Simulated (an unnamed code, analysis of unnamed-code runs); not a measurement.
## LiF (Fm-3m): V_F (F centre), q = 0

Aim: the structure, spin and electronic states of V_F (F centre) in LiF (Fm-3m) with charge 0. The model is a cell of 54 host atoms with 1 F taken out.

Method: plane-wave PAW DFT, PBE; relaxation and single points of a defect supercell, in the unnamed code.

## (1) The starting structure

The cell holds 53 atoms: 27 Li and 26 F. Cell: a = 8.628 Å, b = 8.628 Å, c = 8.628 Å, α = 60.0°, β = 60.0°, γ = 60.0°. It derives from LiF (space group Fm-3m). Nearest the centre at fractional (0.500, 0.500, 0.500): Li28 at 2.03 Å, Li32 at 2.03 Å, Li44 at 2.03 Å, Li34 at 2.03 Å, Li50 at 2.03 Å, Li46 at 2.03 Å, F22 at 2.88 Å, F31 at 2.88 Å.

Coordinates:

```xyz
53
Lattice="0.0000 6.1012 6.1012 6.1012 0.0000 6.1012 6.1012 6.1012 0.0000" Properties=species:S:1:pos:R:3 pbc="T T T"
Li    0.0000    0.0000    0.0000
F     2.0337    2.0337    2.0337
Li    2.0337    2.0337    0.0000
F     4.0675    4.0675    2.0337
Li    4.0675    4.0675    0.0000
F     6.1012    6.1012    2.0337
Li    2.0337    0.0000    2.0337
F     4.0675    2.0337    4.0675
Li    4.0675    2.0337    2.0337
F     6.1012    4.0675    4.0675
Li    6.1012    4.0675    2.0337
F     8.1350    6.1012    4.0675
Li    4.0675    0.0000    4.0675
F     6.1012    2.0337    6.1012
Li    6.1012    2.0337    4.0675
F     8.1350    4.0675    6.1012
Li    8.1350    4.0675    4.0675
F    10.1687    6.1012    6.1012
Li    0.0000    2.0337    2.0337
F     2.0337    4.0675    4.0675
Li    2.0337    4.0675    2.0337
F     4.0675    6.1012    4.0675
Li    4.0675    6.1012    2.0337
F     6.1012    8.1350    4.0675
Li    2.0337    2.0337    4.0675
F     4.0675    4.0675    6.1012
Li    4.0675    4.0675    4.0675
Li    6.1012    6.1012    4.0675
F     8.1350    8.1350    6.1012
Li    4.0675    2.0337    6.1012
F     6.1012    4.0675    8.1350
Li    6.1012    4.0675    6.1012
F     8.1350    6.1012    8.1350
Li    8.1350    6.1012    6.1012
F    10.1687    8.1350    8.1350
Li    0.0000    4.0675    4.0675
F     2.0337    6.1012    6.1012
Li    2.0337    6.1012    4.0675
F     4.0675    8.1350    6.1012
Li    4.0675    8.1350    4.0675
F     6.1012   10.1687    6.1012
Li    2.0337    4.0675    6.1012
F     4.0675    6.1012    8.1350
Li    4.0675    6.1012    6.1012
F     6.1012    8.1350    8.1350
Li    6.1012    8.1350    6.1012
F     8.1350   10.1687    8.1350
Li    4.0675    4.0675    8.1350
F     6.1012    6.1012   10.1687
Li    6.1012    6.1012    8.1350
F     8.1350    8.1350   10.1687
Li    8.1350    8.1350    8.1350
F    10.1687   10.1687   10.1687
```

Screening for the image-charge correction: ε∞ = 2.05, ε0 = 11.08, from a response run on this crystal (DFPT, PBE) at that run's own cell.

The cell's shortest repeat is 8.6 Å.

Spin is on, and the cell's moment is fixed at 1 μB.

## (2) Geometry, PBE

Random displacements of about 0.05 Å break the site symmetry at the start, so that the relaxation can reach a distorted minimum if there is one. Forces are taken at the zone centre alone. The electron count is odd, so at least one spin is unpaired; this run locks the moment at 1 μB.

Input file q0_M1.relax_smeared/input.yaml:

```yaml
crystal:
  lattice:
    - [0.0, 2.03374141, 2.03374141]
    - [2.03374141, 0.0, 2.03374141]
    - [2.03374141, 2.03374141, 0.0]
  atoms:
    - { symbol: Li, position: [0.0, 0.0, 0.0] }
    - { symbol: F, position: [0.5, 0.5, 0.5] }
  supercell: [3, 3, 3]
  defects: [{ vacancy: 27 }]
basis:
  ecutwfc: 420
  xc_grid: 2
hamiltonian:
  xc: pbe
kpoints:
  mp_grid: { grid: [1, 1, 1] }
magnetization:
  spin_polarized: true
  initial_magnetization: 1
  spin_locking: { lock_magnetization: hard }
scf:
  occupations: { method: fermi_dirac, width: 0.01 }
  max_iter: 80
output:
  forces: true
  charged_corrections: { epsilon: 2.05, static_epsilon: 11.08 }
relax:
  f_tol: 0.01
  max_steps: 80
  random_displacement: { amplitude: 0.05, seed: 7 }
checkpoint:
  write: "../q0_M1.relax_smeared.run"
  compress: false
  write_wavefunctions: true
  write_every: 100000
```

Command:

```console
$ dft run input.yaml --threads 4 --pin off --max-ram 7536MiB --backend cpu --events-out ev --progress --plain --runs-dir out
```

Numbers of over 12 decimals in the logs are rounded to 6 here.

The log of the run:

```text
[... repeated set-up lines and file paths are left out, and long positions are rounded to six places ...]
Engine: dft, x86_64-unknown-linux-gnu
Pseudopotentials: kind: paw
Pseudopotential: Li, paw, valence charge 3, recommended cutoff 420 eV (normal), Li.paw
Pseudopotential: F, paw, valence charge 7, recommended cutoff 420 eV (normal), F.paw
Functional definition: PBE
  parameter kappa = 0.804
  parameter beta = 0.066725
  exchange = pbe_x(kappa = kappa, mu = beta*pi^2/3)
  correlation = pbe_c(beta = beta)
Crystal: 53 atoms, lattice volume = 454.235 Å³
Basis set: ecut = 420 eV, 8801 PW (Γ), exchange–correlation on 120×120×120 points (8 copies of the dense FFT grid, shifted against one another)
Bands: 185, of which v1, the nominal top of the filled ones, is band 132 counted from 1 (131 counted from 0)
Symmetry: 1 space group operations
k-points: 1
Non-local potential: Li, projectors of the file, l = 0: 3, l = 1: 2, l = 2: 1
Non-local potential: F, projectors of the file, l = 0: 2, l = 1: 2, l = 2: 1
PAW form: soft (Blöchl's): semilocal exchange-correlation on the pseudo side does not see the compensation charge
PAW one-centre angular grid: Li, 110 points (default); XC on 64 Gauss nodes
PAW one-centre angular grid: F, 110 points (default); XC on 64 Gauss nodes
Initial density: superposition of atomic densities (chi_scale 0.1, normalization cell, long waves kept (reshape's long-wave potential 0.33 eV rms))
Starting moments: Σ|m| = 1 μB on 53 of 53 sites
Initial wavefunctions: pseudopotential atomic-orbital guess
Functional: x = pbe(κ = 0.804, μ = 0.219515), c = pbe(β = 0.066725)
SCF iter   1: F=—  HF=-26623.269554 eV  |F-HF|=—  |Δ(HF+E_count)|=         —  Δρ=3.08e-2 (↑2.84e-2 ↓3.08e-2)  dr2=9.44e0  dr2_m=9.67e-2  M=1.000 μB ∫|m|=1.025 μB  β_m=0.30  ethr=3.10e-3  ⟨swp⟩=6.0  Hψ=1596  notcnv=0  defer=26
preconditioner: auto → Resta (q_TF=auto, 2.491 Å⁻¹)  ε∞=2.8  [insulator: Δε(μ)=3.866 eV  Ē_g=18.918 eV  σ=0.010 eV  W_gap=1.00  n_scr=112 (ndim 8)  ℏωp=25.2 eV  f_vac=0.000  D(μ)=0.00/eV (n_scr^D=0)  ε∞_Penn≈2.8]
spin=Collinear: Resta preconditioning applied to the charge; magnetization (m = ρ↑ − ρ↓) channel mixes plain (no charge-response kernel on spin).
SCF iter   2: F=—  HF=-26623.112532 eV  |F-HF|=—  |Δ(HF+E_count)|=   1.57e-1  Δρ=2.16e-2 (↑1.95e-2 ↓2.16e-2)  dr2=4.54e0  dr2_m=5.26e-2  M=1.000 μB ∫|m|=1.022 μB  β_m=0.60  ethr=3.10e-3  ⟨swp⟩=2.0  Hψ=444  notcnv=0  defer=90
SCF iter   3: F=—  HF=-26623.398346 eV  |F-HF|=—  |Δ(HF+E_count)|=   2.86e-1  Δρ=6.11e-3 (↑6.11e-3 ↓6.04e-3)  dr2=4.40e-1  dr2_m=1.15e-3  M=1.000 μB ∫|m|=1.015 μB  β_m=0.60  ethr=1.73e-3  ⟨swp⟩=4.0  Hψ=572  notcnv=0  defer=90
SCF iter   4: F=—  HF=-26623.371592 eV  |F-HF|=—  |Δ(HF+E_count)|=   2.68e-2  Δρ=1.28e-3 (↑1.16e-3 ↓1.28e-3)  dr2=1.37e-2  dr2_m=2.23e-4  M=1.000 μB ∫|m|=1.014 μB  β_m=0.80  ethr=1.67e-4  ⟨swp⟩=3.0  Hψ=565  notcnv=0  defer=90
SCF iter   5: F=—  HF=-26623.410622 eV  |F-HF|=—  |Δ(HF+E_count)|=   3.90e-2  Δρ=3.44e-4 (↑3.35e-4 ↓3.44e-4)  dr2=1.33e-3  dr2_m=4.47e-6  M=1.000 μB ∫|m|=1.013 μB  β_m=0.75  ethr=5.22e-6  ⟨swp⟩=3.5  Hψ=561  notcnv=0  defer=90
SCF iter   6: F=—  HF=-26623.410863 eV  |F-HF|=—  |Δ(HF+E_count)|=   2.42e-4  Δρ=1.37e-4 (↑1.37e-4 ↓1.31e-4)  dr2=2.05e-4  dr2_m=5.54e-7  M=1.000 μB ∫|m|=1.013 μB  β_m=0.71  ethr=5.05e-7  ⟨swp⟩=2.5  Hψ=551  notcnv=0  defer=90
SCF iter   7: F=—  HF=-26623.410827 eV  |F-HF|=—  |Δ(HF+E_count)|=   3.62e-5  Δρ=2.19e-5 (↑2.19e-5 ↓1.87e-5)  dr2=7.27e-6  dr2_m=7.70e-8  M=1.000 μB ∫|m|=1.013 μB  β_m=0.85  ethr=7.81e-8  ⟨swp⟩=2.5  Hψ=458  notcnv=0  defer=90
SCF iter   8: F=-26623.410830 eV  HF=-26623.410830 eV  |F-HF|=2.41e-7  |Δ(HF+E_count)|=   2.81e-6  Δρ=6.75e-6 (↑6.75e-6 ↓6.62e-6)  dr2=6.53e-7  dr2_m=1.49e-9  M=1.000 μB ∫|m|=1.013 μB  ethr=9.51e-10  ⟨swp⟩=3.0  Hψ=895  notcnv=0
SCF 1 converged in 8 iterations: F = -26623.410830 eV  dr2 = 6.53e-7
  greatest PAW one-centre occupation: 1.000 electrons in one spin orbital (limit 2), on the Li atom at site 16 (counted from 0), in its partial waves of l = 0
relax step   1: F+E_penalty+E_count = -26623.41082953 eV  Δ(F+E_penalty+E_count) = +0.000e0 eV  max|allowed force component| = 3.578e-1 eV/Å  Δτ_max = 0.0000 Å  (8 SCF iters, dr2 threshold 2.50e-6 eV, accepted)
[... the SCF cycles and remarks between the steps are left out from here to the last step ...]
relax step   2: F+E_penalty+E_count = -26623.62196766 eV  Δ(F+E_penalty+E_count) = -2.111e-1 eV  max|allowed force component| = 1.783e-1 eV/Å  Δτ_max = 0.0456 Å  (6 SCF iters, dr2 threshold 8.00e-6 eV, accepted)
relax step   3: F+E_penalty+E_count = -26623.73140452 eV  Δ(F+E_penalty+E_count) = -1.094e-1 eV  max|allowed force component| = 5.935e-3 eV/Å  Δτ_max = 0.0531 Å  (6 SCF iters, dr2 threshold 1.99e-6 eV, accepted)
iter 1 solved again at ethr=3.63e-10 eV; its pass at ethr=3.10e-3 eV (dr2=9.55e-7 eV) is discarded
SCF iter   1: F=—  HF=-26623.731405 eV  |F-HF|=—  |Δ(HF+E_count)|=         —  Δρ=8.90e-6 (↑8.90e-6 ↓8.81e-6)  dr2=9.57e-7  dr2_m=1.62e-9  M=1.000 μB ∫|m|=1.013 μB  β_m=0.30  ethr=3.63e-10  ⟨swp⟩=1.0  Hψ=1032  notcnv=0  defer=90
SCF iter   2: F=—  HF=-26623.731405 eV  |F-HF|=—  |Δ(HF+E_count)|=   4.67e-8  Δρ=4.51e-6 (↑4.51e-6 ↓4.39e-6)  dr2=3.27e-7  dr2_m=1.07e-9  M=1.000 μB ∫|m|=1.013 μB  β_m=0.45  ethr=3.63e-10  ⟨swp⟩=2.5  Hψ=379  notcnv=0  defer=90
SCF iter   3: F=-26623.731405 eV  HF=-26623.731405 eV  |F-HF|=2.68e-8  |Δ(HF+E_count)|=   9.87e-8  Δρ=1.94e-6 (↑1.91e-6 ↓1.94e-6)  dr2=8.39e-8  dr2_m=2.40e-10  M=1.000 μB ∫|m|=1.013 μB  ethr=3.80e-11  ⟨swp⟩=2.0  Hψ=924  notcnv=0
SCF 4 converged in 3 iterations: F = -26623.731405 eV  dr2 = 8.39e-8
relax step   4: F+E_penalty+E_count = -26623.73140490 eV  Δ(F+E_penalty+E_count) = -3.802e-7 eV  max|allowed force component| = 5.918e-3 eV/Å  Δτ_max = 0.0000 Å  (3 SCF iters, accepted)
NSCF: frozen V_eff on 1 k-points
the band table was solved once a step of the walk had ended and its energy, with any forces and stress, was formed, with the checks that follow a solve (1753 applications of the Hamiltonian). They found nothing against the state; [...]
SCF converged after 3 iterations
Magnetization: 1.0000 μB (132.0000 up, 131.0000 down)
Absolute magnetization: 1.0137 μB (∫|ρ↑−ρ↓|, with the PAW one-centre terms)
Spin contamination: 0.0006 ħ² per cell (⟨S²⟩ above its minimum at these occupations)
Per-site moments (μB) at R_I (Å): [(1.5680571299060975e-5, 0.837283), (0.000120663, 0.837813), (0.000630773, 0.834425), [... 50 left out ...]
Free energy (F): -26623.731405 eV
Harris-Foulkes:  -26623.731405 eV  (|F-HF|=2.68e-8)
Internal energy: -26623.731405 eV  (E = F + TS)
E sigma→0 (E₀):  -26623.731405 eV
Fermi energy:    7.111850 (↑ 8.022624, ↓ 4.237978) eV
--- Per-component energies (eV) ---
  E_band       = -3233.254655
  E_kinetic    = 6011.494983
  E_local      = -17567.288568  (includes V_loc(G=0)·N_el)
  E_nonlocal   = 1015.218412
  E_hartree    = 6224.228412
  E_xc         = -2396.401429
  E_vxc        = -3073.802591  (∫ρ·V_xc dr)
  E_paw        = -5786.900183  (= ΣΔE_a)
  E_vpaw       = -2067.392807  (= ΣTr[D̂ρ^β])
  E_aug_tail   = 0.058154  (compensation charges beyond the density's cutoff)
  E_ewald      = -14124.141187
  E_smearing   = -0.000000  (= −TS)
  E_closure    = -0.000000  (closes the sum)
  Σ components = -26623.731405   (vs F -26623.731405, Δ=0.00e0)
--- Forces (eV/Å), atoms counted from 1 ---
  atom   1  Li    -0.00083447     0.00211447     0.00313965
  atom   2  F     -0.00071654    -0.00104562     0.00129339
  [... 25 atoms left out ...]
  atom  28  Li    -0.00222449     0.00177794    -0.00372278
  [... 2 atoms left out ...]
  atom  31  F      0.00329921     0.00314850     0.00108228
  atom  32  Li    -0.00480854    -0.00298621    -0.00005303
  [... 1 atom left out ...]
  atom  34  Li    -0.00035293     0.00187389     0.00183947
  [... 4 atoms left out ...]
  atom  39  F      0.00532267    -0.00178043     0.00308844
  [... 3 atoms left out ...]
  atom  43  F      0.00333375    -0.00052321    -0.00084204
  atom  44  Li    -0.00009930     0.00113218     0.00080080
  atom  45  F     -0.00067171    -0.00119757    -0.00021318
  atom  46  Li     0.00097469     0.00364433     0.00066790
  [... 3 atoms left out ...]
  atom  50  Li    -0.00144494    -0.00037054     0.00510559
  [... 3 atoms left out ...]
  max |Σ_I F_I| component: 5.38e-5 eV/Å
--- Band table (eV) ---
  k-point 0 ↑: bands = ["-40.3780", "-40.3544", "-40.3389", "-40.3387", [... 177 left out ...] "17.9642", "17.9647", "17.9656", "18.4961"]
  k-point 0 ↓: bands = ["-40.3767", "-40.3529", "-40.3376", "-40.3374", [... 177 left out ...] "18.0830", "18.0837", "18.0849", "18.6747"]
--- Relaxed structure (4 steps of the walk, 4 accepted, 0 SCFs on fresh bases) ---
  F+E_penalty+E_count = -26623.73140490 eV   max|allowed force component| = 5.918e-3 eV/Å
  atoms:
    - { symbol: Li, position: [-0.001102, 0.000575, 4.7275381965616306e-5] }
    - { symbol: F, position: [0.165523, 0.167074, 0.166738] }
    [... 25 atoms left out ...]
    - { symbol: Li, position: [0.327911, 0.329892, 0.671078] }
    [... 2 atoms left out ...]
    - { symbol: F, position: [0.499008, 0.834774, 0.165818] }
    - { symbol: Li, position: [0.327849, 0.671759, 0.329375] }
    [... 1 atom left out ...]
    - { symbol: Li, position: [0.327856, 0.671724, 0.671197] }
    [... 4 atoms left out ...]
    - { symbol: F, position: [0.833295, 0.166132, 0.500094] }
    [... 3 atoms left out ...]
    - { symbol: F, position: [0.833337, 0.500485, 0.165833] }
    - { symbol: Li, position: [0.669998, 0.329632, 0.329021] }
    - { symbol: F, position: [0.833190, 0.500612, 0.500121] }
    - { symbol: Li, position: [0.669920, 0.329640, 0.670986] }
    [... 3 atoms left out ...]
    - { symbol: Li, position: [0.669860, 0.671519, 0.329315] }
    [... 3 atoms left out ...]
```

The job ended after 8.7 s (4 threads of AMD EPYC 9R14 (Zen 4), shared host; peak memory 0.89 GiB).

The steps of the relaxation:

| step | energy less that of the first step (eV) | largest force component (eV/Å) |
| --- | --- | --- |
| 1 | 0.0000 | 0.3578 |
| 2 | -0.2111 | 0.1783 |
| 3 | -0.3206 | 0.0059 |
| 4 | -0.3206 | 0.0059 |

The atoms that moved most (Å, from the sites as typed, ahead of the random displacement, the mean shift of all atoms taken out):

| atom | dx | dy | dz | length |
| --- | --- | --- | --- | --- |
| Li34 | 0.054 | 0.000 | 0.000 | 0.054 |
| Li44 | -0.053 | 0.000 | 0.000 | 0.053 |
| Li32 | 0.002 | -0.052 | 0.000 | 0.052 |
| Li28 | 0.001 | -0.001 | -0.052 | 0.052 |
| Li46 | -0.001 | 0.052 | 0.000 | 0.052 |
| Li50 | 0.001 | 0.001 | 0.051 | 0.051 |
| F39 | -0.007 | 0.006 | -0.001 | 0.009 |
| F24 | 0.000 | 0.006 | -0.006 | 0.009 |

The largest force component ends at 0.0059 eV/Å, within the tolerance of 0.01 eV/Å. The energy fell by 0.32 eV, counted from the randomly displaced start.

The atoms nearest to the centre after the run:

| atom | distance (Å) |
| --- | --- |
| Li46 | 2.080 |
| Li44 | 2.083 |
| Li50 | 2.083 |
| Li28 | 2.088 |
| Li32 | 2.091 |
| Li34 | 2.092 |
| F45 | 2.878 |
| F39 | 2.878 |
| F43 | 2.880 |
| F24 | 2.883 |
| F22 | 2.883 |
| F29 | 2.884 |
| F26 | 2.885 |
| F31 | 2.886 |
| F33 | 2.886 |
| F12 | 2.889 |

(Part 1 of 2 ends here.)

[Logs are printed without paths, hosts, clocks, repeated set-up lines and the standing remarks that a program may print on its own settings, such as how far it seeks lower states.]

[Hosts, paths, dates, database ids (printed as entryN), source tags and the programs' standing remarks are cut or masked in the printed files.]

[A defect's name tells the site on which it was built; relaxed atoms can leave that site.]

[For some hosts the program warned that the k-mesh of the response run may be too coarse for force constants and the static dielectric constant; such warnings are not shown here.]
